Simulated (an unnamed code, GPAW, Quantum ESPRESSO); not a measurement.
# Bands by layer and vacuum level of monolayer T-PtSe2, part 3 of 9

How far below the vacuum do the levels of monolayer T-PtSe2 lie, and where along the normal do they sit?

From the literature, measured:
- Band energy, valence band maximum of the first layer, energy below the Fermi level: 1.47 eV (scanning tunnelling spectroscopy; MBE-grown first layer on HOPG; 77 K; Relative to the Fermi level, which depends on substrate and doping; not an intrinsic band energy). “Precise Layer-Dependent Electronic Structure of MBE-Grown PtSe2”, 2021, arxiv:2105.03334.
- Work function, average local work function of 1H domains: 4.82 eV (STM I(z) spectroscopy; 1H domains in patterned 1H/1T monolayer on Pt(111); Local work function from STM I(z) spectra, averaged over small 1H domains in a patterned, Se-deficient 1H/1T film on Pt(111); free-standing 1H unstable.). “Intrinsically patterned two-dimensional materials for selective adsorption of molecules and nanoclusters”, 2020, arxiv:2004.02433.
- Band energy, conduction band minimum above the Fermi level, 1 ML: 0.24 eV (scanning tunnelling spectroscopy; MBE-grown monolayer islands on bilayer graphene; relative to Fermi level, set by substrate work function and charge transfer from graphene; average over islands). “Atomic-layer controlled THz Spintronic emission from Epitaxially grown Two dimensional PtSe2/ferromagnet heterostructures”, 2023, arxiv:2305.06895.

unnamed code, Quantum ESPRESSO 7.5 and GPAW 26.7.0; DFT, PBEsol, plane-wave PAW, default files, scalar-relativistic (the session's first sound run).

So far, gap on the k-mesh (eV): step 3 (relaxation) 1.68.

## Step 4: Bands by layer (continued)

This run's widths, added to any smearing of the DOS itself: Gaussian 0.3 eV, Lorentzian 0.05 eV plus 0.08 an eV of depth. Table of intensity by binding energy, zero at the valence-band maximum; values in % of the maximum within 13 eV:

```tsv
binding energy (eV)	21.2 eV	40.8 eV	1486.7 eV	9251.7 eV
-1	1.42	1.03	1.29	1.27
0	46.2	16.1	32.1	25.9
1	56.8	35.6	46.9	42.3
2	63.8	57.1	61.3	60.8
3	55.4	54.5	54.7	53.8
4	62.9	52.7	58.7	57.2
5	87.7	73.7	81.6	79.0
6	22.2	15.5	20.0	20.5
7	3.83	2.98	3.81	4.15
8	1.58	1.35	1.95	2.44
9	0.900	0.895	1.65	2.47
10	0.591	0.808	2.11	3.69
11	0.420	1.22	4.48	8.60
12	-	4.50	19.7	39.0
13	-	4.29	21.0	42.4
14	-	1.32	7.98	16.7
15	-	0.526	2.57	5.24
```

Maxima picked by a test of local sharpness, so broad peaks and shoulders can be missing; peaks within 0.45 eV of a curve's cut are left out. Valence peaks, by row:

```tsv
photon energy (eV)	binding energy (eV)	height (% of the maximum within 13 eV)	main shell	its share (%)
21.2	4.943	88.68	Pt 5d	68.59
21.2	3.643	86.53	Pt 5d	71.03
21.2	2.293	100	Pt 5d	83.49
21.2	1.243	62.43	Se 4p	50.44
21.2	0.1934	68	Se 4p	72.4
40.8	12.44	6.569	Pt 5d	77.95
40.8	4.943	74.5	Pt 5d	96.05
40.8	3.593	75.3	Pt 5d	96.54
40.8	2.293	100	Pt 5d	98.21
40.8	1.293	39.68	Pt 5d	91.79
1487	12.49	29.19	Se 4s	82.41
1487	4.943	82.52	Pt 5d	77.95
1487	3.643	81.8	Pt 5d	79.46
1487	2.293	100	Pt 5d	88.28
1487	1.293	51.96	Pt 5d	63.01
1487	0.2434	49.28	Se 4p	56.6
9252	12.49	58.14	Se 4s	90.34
9252	4.943	79.99	Pt 5d	79.69
9252	3.593	79.82	Pt 5d	81.12
9252	2.293	100	Pt 5d	87.47
9252	1.293	47.4	Pt 5d	68.44
9252	0.2434	40.91	Pt 5d	51.03
```

From the valence-band maximum. Planar mean, electrostatic potential against z:

```tsv
z (Å)	planar mean, electrostatic potential (eV)
0	5.73
1	5.73
2	5.73
3	5.72
4	5.72
5	5.69
6	5.18
7	-1.32
8	-6.55
9	-11.6
10	-3.15
11	2.99
12	5.58
13	5.72
14	5.72
15	5.73
16	5.73
17	5.73
```

Shapes are the site's partial DOS without matrix elements, which overweights lines from ligand s bands. Intensity against emission energy less the core level's binding energy, zero at the valence-band maximum; read off at these points; values in % of the unpolarised maximum:

```tsv
emission energy less the core level's binding energy (eV)	Se K-beta valence	Se K-beta valence, E along x	Se K-beta valence, E along y	Se K-beta valence, E along z	Se L3-N1	Pt L-beta5
-15.50	2.72	2.58	2.58	2.98	14.6	8.09
-15.00	3.08	2.90	2.90	3.45	21.0	8.93
-14.50	3.52	3.28	3.28	4.01	31.4	9.87
-14.00	4.02	3.72	3.72	4.61	46.8	10.9
-13.50	4.50	4.18	4.18	5.15	66.9	12.0
-13.00	4.92	4.61	4.61	5.53	89.1	13.1
-12.50	5.24	4.99	4.99	5.72	99.7	14.3
-12.00	5.51	5.37	5.37	5.80	82.4	15.4
-11.50	5.85	5.82	5.82	5.90	53.9	16.7
-11.00	6.35	6.45	6.45	6.15	33.7	18.1
-10.50	7.08	7.31	7.31	6.63	22.0	19.8
-10.00	8.10	8.47	8.47	7.35	15.3	22.0
-9.50	9.47	10.0	10.0	8.38	11.3	24.7
-9.00	11.3	12.1	12.1	9.77	8.68	28.0
-8.50	13.9	15.0	15.0	11.7	6.98	32.2
-8.00	17.5	19.1	19.1	14.3	5.85	37.3
-7.50	22.8	25.1	25.1	18.1	5.17	43.6
-7.00	30.4	33.8	33.8	23.5	4.92	51.0
-6.50	41.1	45.9	45.9	31.3	5.23	59.4
-6.00	54.4	60.6	60.6	41.9	6.23	68.5
-5.50	68.2	74.9	74.9	54.8	7.72	77.6
-5.00	78.8	84.4	84.4	67.5	9.30	85.9
-4.50	83.9	87.3	87.3	77.0	9.93	92.6
-4.00	84.7	86.0	86.0	82.1	9.65	97.4
-3.50	82.9	83.3	83.3	82.1	9.16	99.7
-3.00	80.8	81.0	81.0	80.4	7.50	99.6
-2.50	82.3	81.3	81.3	84.2	7.20	96.9
-2.00	88.1	83.9	83.9	96.4	7.13	91.8
-1.50	95.4	86.5	86.5	113	5.78	84.8
-1.00	99.9	86.9	86.9	126	4.23	76.5
-0.87	100.0	86.4	86.4	127	3.85	74.3
-0.77	99.6	85.7	85.7	128	3.58	72.5
-0.50	96.6	82.3	82.3	125	2.95	67.6
0.00	82.3	69.6	69.6	108	2.05	58.7
0.50	61.0	51.8	51.8	79.4	1.48	50.3
1.00	42.5	36.4	36.4	54.7	1.18	42.8
```

Window up to 7.4 eV. Shell moments, by row:

```tsv
element	shell	occupied states an atom	centre of occupied part (eV)	rms width of occupied part (eV)	centre up to the window's top (eV)	rms width up to the window's top (eV)
Se	4s	1.883	-11.74	2.848	-10.99	4.379
Se	4p	4.252	-2.783	2.215	-1.252	3.232
Pt	6s	0.779	-7.439	4.532	-0.3858	7.364
Pt	6p*	0.2419	-2.891	2.507	5.857	2.277
Pt	5d	8.701	-3.552	2.152	-2.841	2.789
```

The broadened DOS, unweighted empty DOS by E, zero at the valence-band maximum; read off at these points:

```tsv
E (eV)	broadened DOS, unweighted empty DOS (states/eV/cell)
-0.97	0
-0.77	0
-0.57	0
-0.37	0
-0.17	0
0.03	0
0.13	0
0.33	3.2e-6
0.53	1.4e-4
0.73	0.00292
0.93	0.0331
1.13	0.211
1.33	0.788
1.53	1.77
1.73	2.52
2.03	2.84
2.23	3.13
2.33	3.16
2.43	3.02
2.63	2.25
2.83	1.29
3.03	0.567
3.23	0.180
3.43	0.0372
3.63	0.00449
3.83	4.3e-4
4.13	0.00880
4.33	0.0648
4.53	0.269
4.73	0.661
4.93	1.03
5.13	1.19
5.33	1.39
5.53	1.76
5.73	2.10
6.03	2.67
6.23	2.94
6.33	2.97
6.43	2.93
6.63	2.70
6.83	2.51
```

The spectra weight each projected shell by its atomic cross section (Dirac–Hartree–Slater) and angular factor, for unpolarised light with the analyser at 54.7° from the beam. Broadening, on top of any smearing of the DOS itself: a Gaussian of 0.3 eV and a Lorentzian of 0.05 eV plus 0.08 times the binding energy (full widths), Fermi edge at 77 K. Each atom is damped by exp[−depth/(λ cos θ)], θ = 0° from the normal, λ from the universal curve. Curves are cut 10 eV under the photon energy, above any shell that the free atom's threshold puts out of reach, or at the lower edge of the window: 11.2 eV at 21.2 eV, 16 eV at 40.8 eV, 16 eV at 1486.7 eV and 16 eV at 9251.7 eV. A star in tables and legends marks shells that hold the states left over by the projection (0.9 % of the filled ones), a stand-in for orbitals that the files don't project on. Dipole terms alone, which is rough above 3 keV; no background, satellites or final-state effects.

How the area divides among the shells (%):

```tsv
shell	21.2 eV	40.8 eV	1486.7 eV	9251.7 eV
Se 4s	0.0	1.0	13.7	26.9
Se 4p	36.1	4.5	20.0	12.4
Pt 6s	0.1	0.0	0.7	2.5
Pt 5d	63.7	94.4	65.5	58.1
```

Regions along c: top from 10.5 to 14.0 Å, middle from 8.2 to 9.4 Å.

States with weight above 0.08 nearest the zero at K of the zone, within the window kept, -6.3 to 5.1 eV (levels that the program groups as degenerate share a row):

```tsv
E (eV)	weight, total	weight, top	weight, middle
-5.43	1.00	0.04	0.26
-5.03	2.00	0.07	0.77
-3.50	2.00	0.19	1.24
-2.62	1.00	0.01	0.63
-2.26	1.00	0.10	0.07
-1.00	2.00	0.17	1.13
1.85	2.00	0.24	0.74
```

States with weight above 0.08 nearest the zero at Γ of the zone, within the window kept, -6.3 to 5.1 eV (levels that the program groups as degenerate share a row):

```tsv
E (eV)	weight, total	weight, top	weight, middle
-5.30	2.00	0.02	1.25
-5.15	1.00	0.14	0.46
-2.94	2.00	0.01	1.39
-1.18	1.00	0.11	0.28
-0.58	1.00	0.23	0.25
-0.05	2.00	0.14	0.21
3.07	2.00	0.17	0.64
4.62	1.00	0.30	0.11
```

States with weight above 0.08 nearest the zero at M of the zone, within the window kept, -6.3 to 5.1 eV (levels that the program groups as degenerate share a row):

```tsv
E (eV)	weight, total	weight, top	weight, middle
-4.00	1.00	0.08	0.49
-3.86	1.00	0.11	0.19
-2.40	1.00	0.00	0.86
-2.35	1.00	0.02	0.64
-2.00	1.00	0.06	0.59
-1.97	1.00	0.05	0.21
-1.39	1.00	0.20	0.22
2.46	1.00	0.12	0.45
2.82	1.00	0.09	0.28
4.75	1.00	0.18	0.26
```

The largest force component on a free atom is 0.054 eV/Å, a little over the usual target of 0.03 eV/Å.

## Step 5: With spin–orbit coupling

This step: DFT, PBEsol, plane-wave PAW, default files, with spin-orbit coupling (unnamed code).

Spin–orbit coupling splits and shifts levels of heavy atoms, so the bands are solved again with spinors.

input.yaml reads:

```yaml
crystal:
  lattice:
    - [3.7240000002, 0.0, 0.0]
    - [-1.8620000001, 3.2250786038, 0.0]
    - [0.0, 0.0, 17.531]
  atoms:
    - { symbol: Se, position: [0.3333333333, 0.6666666667, 0.5728583409] }
    - { symbol: Pt, position: [0.0, 0.0, 0.5] }
    - { symbol: Se, position: [0.6666666667, 0.3333333333, 0.4271416591] }
kpoints:
  mp_grid: { grid: [12, 12, 1] }
  band_path:
    path:
      - [0.3333333333333, 0.3333333333333, 0.0]
      - [0.0, 0.0, 0.0]
      - [0.5, 0.0, 0.0]
      - [0.3333333333333, 0.3333333333333, 0.0]
    npoints: 20
scf:
  occupations: { method: fermi_dirac, width: 0.02 }
  n_extra_bands: 16
hamiltonian:
  xc: pbesol
  pseudopotentials: { kind: paw_fr }
output:
  forces: true
  write_potential: true
  volumetric_format: []
  fatbands: true
magnetization:
  noncollinear: true
  spin_orbit: true
```

Run with:

```
> dft run input.yaml --threads 4 --pin off --max-ram 12288MiB --backend cpu --events-out ev --progress --plain --runs-dir out
```

Numbers of over 12 decimals in the logs are rounded to 6 here.

The program printed:

```text
[...]
non-collinear run that drives no moment, with spin-orbit: no starting moment large enough to seed its density (crystal.atoms[].spin), no starting occupations that ask for one, no magnetisation constraint and no magnetic field, so the semilocal B_xc is pinned to zero
Crystal: 3 atoms, lattice volume = 210.551 Å³
Basis set: ecut = 420 eV, 4127 PW (Γ), exchange–correlation on 50×50×240 points (8 copies of the dense FFT grid, shifted against one another)
Bands: 66, of which v1, the nominal top of the filled ones, is band 50 counted from 1 (49 counted from 0)
Symmetry: 12 space group operations + 12 with time reversal
[...]
k-points: 19 of 144
Projection manifold: j_resolved (fully-relativistic pseudo-atomic orbitals)
[...]
SCF iter   1: F=—  HF=-23268.497869 eV  |F-HF|=—  |Δ(HF+E_count)|=         —  Δρ=4.58e-2  dr2=4.64e0  dr2_m=0.00e0 (ungated)  ethr=3.10e-3  |M|=0.00e0 ∫|m|=0.00e0 μB  |m|>n=0.0e0 m-floor=0.0e0 τ_xc=0.0e0  β_m=0.30  ⟨swp⟩=10.5  Hψ=3453  notcnv=0  defer=44
[...]
spin=Noncollinear: Resta preconditioning applied to the charge; magnetization (m_x, m_y, m_z) channels mix plain (no charge-response kernel on spin).
SCF iter   2: F=—  HF=-23267.666074 eV  |F-HF|=—  |Δ(HF+E_count)|=   8.32e-1  Δρ=1.74e-2  dr2=3.00e-1  dr2_m=0.00e0 (ungated)  ethr=3.10e-3  |M|=0.00e0 ∫|m|=0.00e0 μB  |m|>n=0.0e0 m-floor=0.0e0 τ_xc=0.0e0  β_m=0.31  ⟨swp⟩=2.8  Hψ=953  notcnv=0  defer=228
[...]
SCF iter   8: F=-23267.592452 eV  HF=-23267.592452 eV  |F-HF|=4.88e-8  |Δ(HF+E_count)|=   1.31e-6  Δρ=6.63e-6  dr2=6.71e-8  dr2_m=0.00e0 (ungated)  ethr=2.00e-10  |M|=0.00e0 ∫|m|=0.00e0 μB  |m|>n=0.0e0 m-floor=0.0e0 τ_xc=0.0e0  ⟨swp⟩=21.3  Hψ=5788  notcnv=0
SCF 1 converged in 8 iterations: F = -23267.592452 eV  dr2 = 6.71e-8
[...]
SCF converged after 8 iterations
Magnetization: |M| = 0.0000 μB,  M = (+0.0000, +0.0000, +0.0000) μB
Absolute magnetization: 0.0000 μB (∫|m|)
  site 0: m = (+0.0000, +0.0000, +0.0000) μB, |m| = 0.0000 μB  (R = 1.03 Å)
  site 1: m = (+0.0000, +0.0000, +0.0000) μB, |m| = 0.0000 μB  (R = 1.03 Å)
  site 2: m = (+0.0000, +0.0000, +0.0000) μB, |m| = 0.0000 μB  (R = 1.03 Å)
Free energy (F): -23267.592452 eV
[...]
Internal energy: -23267.592452 eV  (E = F + TS)
E sigma→0 (E₀):  -23267.592452 eV
Fermi energy:    0.199125 eV
[...]
--- Forces (eV/Å), atoms counted from 1 ---
  atom   1  Se     0.00000000     0.00000000     0.07179881
  atom   2  Pt     0.00000000     0.00000000     0.00000000
  atom   3  Se    -0.00000000    -0.00000000    -0.07179881
  max |Σ_I F_I| component: 1.39e-17 eV/Å
--- Band table (eV; the first three rows and the last of 19) ---
  k-point 0: bands = [... 46 lower, -0.7872, -0.7872, -0.4255, -0.4255, 2.4403, 2.4403, 2.5168, 2.5168, ... 12 higher]
  k-point 1: bands = [... 46 lower, -0.7538, -0.7538, -0.4491, -0.4491, 1.9464, 1.9464, 2.3607, 2.3607, ... 12 higher]
  k-point 2: bands = [... 46 lower, -0.6631, -0.6631, -0.5381, -0.5381, 1.1001, 1.1001, 2.1421, 2.1421, ... 12 higher]
  k-point 18: bands = [... 46 lower, -1.6254, -1.6254, -1.4860, -1.4860, 1.2707, 1.2707, 1.2755, 1.2755, ... 12 higher]
```

Elapsed: 70 s, on 4 threads of Intel Xeon at 2.70GHz, shared host; peak memory 1.5 GiB; 4.5 min of CPU time.

Numbers from this step:

* free energy: -23267.5925 eV
* Fermi energy: 0.1991 eV
* gap on the k-mesh: 1.263 eV
* gap on the path: 1.240 eV
* least direct gap on the path: 1.387 eV
* valence top on path: 0 eV
* ionisation potential, upper face: 5.586 eV
* upper vacuum level less the lowest empty level (Kohn–Sham affinity): 4.346 eV
* ionisation potential, lower face: 5.586 eV

The electronic bands at the labelled points (eV, zero at the valence-band maximum; v1 is the highest filled band, c1 the lowest empty one):

```tsv
point	v4	v3	v2	v1	c1	c2	c3	c4
K	-1.20	-1.20	-1.06	-1.06	1.70	1.70	1.70	1.70
halfway	-0.84	-0.84	-0.10	-0.10	1.65	1.65	1.73	1.73
Γ	-0.36	-0.36	0.00	0.00	2.87	2.87	2.94	2.94
halfway	-0.54	-0.54	-0.20	-0.20	1.26	1.26	2.48	2.48
M	-1.89	-1.89	-1.49	-1.49	2.32	2.32	2.66	2.66
halfway	-1.40	-1.40	-1.09	-1.09	1.85	1.85	2.15	2.15
K	-1.20	-1.20	-1.06	-1.06	1.70	1.70	1.70	1.70
```

The two runs compared:

```tsv
quantity	this run	base run	difference
ionisation potential, upper face (eV)	5.586	5.7251	-0.139
upper vacuum level less the lowest empty level (Kohn–Sham affinity) (eV)	4.346	4.3621	-0.0161
gap on the path (eV)	1.2399	1.363	-0.123
gap on the k-mesh (eV)	1.2628	1.4024	-0.140
```

The two runs differ clearly in the gap on the k-mesh: 1.26 eV against 1.40 eV.

[end of part 3 of 9]

[Logs are printed without paths, hosts, clocks, repeated set-up lines and the standing remarks that a program may print on its own settings, such as how far it seeks lower states.]

[Hosts, paths, dates, database ids (printed as entryN), source tags and the programs' standing remarks are cut or masked in the printed files.]

[Maps of the electrostatic potential energy from the unnamed code leave out the sawtooth potential of an applied field or a dipole correction, so their vacuum need not be flat; work functions include it.]
